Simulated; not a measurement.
# TiO2 (Anatase, I4_1/amd): mode 11 B1g against volume, fitted and tested on a withheld row

System: TiO2 (Anatase, I4_1/amd), 4 O and 2 Ti in the cell. From the study “TiO2 (Anatase, I4_1/amd): zone-centre modes under pressure”.

Method: DFT PBEsol, scalar-relativistic, plane waves, PAW; PAW set soft_1. Settings shared by all rows: cutoff 420 eV. These are harmonic frequencies at zero temperature: anharmonic shifts, linewidths and thermal expansion are left out. The PAW files were made for PBE; the program adapts parts of them to the functional of the run, but their partial waves stay those of PBE, an approximation that was not tested in this session. Only the zone centre was solved, so an instability at another wavevector cannot show here.

Without the LO-TO term; each mode is tracked from rest by its pattern, and modes that stay within 0.3 cm⁻¹ of each other stand once; shape and atoms are relaxed in each cell where symmetry leaves them free.

Computed values, one withheld:

| volume (Å³/atom) | mode 11 B1g (cm⁻¹) |
| --- | --- |
| 10.184 | 413.26 |
| 10.411 | 404.89 |
| 10.637 | 397.11 |
| 10.863 | 389.58 |
| 11.09 | 381.72 |
| 11.203 | 377.49 |
| 11.316 | ? |
| 11.542 | 363.04 |
| 11.769 | 351.83 |
| 11.995 | 339.58 |

Fit the rows given and predict the mode 11 B1g at volume = 11.316 Å³/atom.

**Law.** A mode obeys ln ω = const − γ ln V where its Grüneisen parameter γ is constant; over this range γ drifts, so a cubic in u = ln(V/11.203) is fitted. In symbols, ln ω = c0 + c1 u + c2 u² + c3 u³, with mode 11 B1g in cm⁻¹.

**Fit.** Least squares on 9 rows gives c0 = 5.93322, c1 = -1.1472, c2 = -4.2744 and c3 = -23.3897.

```
volume (Å³/atom)    ln ω  computed      fit  computed − fit
          10.184  6.0241    413.26  413.242           0.018
          10.411  6.0036    404.89  404.873           0.017
          10.637  5.9842    397.11  397.210          -0.100
          10.863  5.9651    389.58  389.631          -0.051
           11.09  5.9447    381.72  381.624           0.096
          11.203  5.9335    377.49  377.368           0.122
          11.542  5.8945    363.04  363.073          -0.033
          11.769  5.8631    351.83  351.952          -0.122
          11.995  5.8277    339.58  339.494           0.086
```

At u = 0 the slope gives γ = −c1 = 1.15, and γ changes by −2 c2 = 8.55 per unit of ln V.

**Prediction.** At volume = 11.316 Å³/atom, the fit gives ln ω = 5.9213, so the law predicts 372.878 cm⁻¹. The computed value is 372.99 cm⁻¹, 0.112 above the prediction (under 0.1 % of it). The row lies between fitted rows, so this is an interpolation.

Measured cost of this study's runs, whether or not they are used above (PBEsol, TiO2, 6 atoms, cutoff 420 eV), all on 8 threads of Arm Neoverse N1, shared host:

| run | k-mesh | runs | wall time |
| --- | --- | --- | --- |
| cell relaxation | 10×10×10 | 1 | 17 s |
| cell relaxation | 12×12×12 | 10 | 32 to 56 s each |
| DFPT phonons and Raman tensors | 12×12×12 | 1 | 19 min |
| DFPT phonons | 12×12×12 | 9 | 8 to 11 min each |

[Logs are printed without paths, hosts, clocks, repeated set-up lines and the standing remarks that a program may print on its own settings, such as how far it seeks lower states.]

[Hosts, paths, dates, database ids (printed as entryN), source tags and the programs' standing remarks are cut or masked in the printed files.]
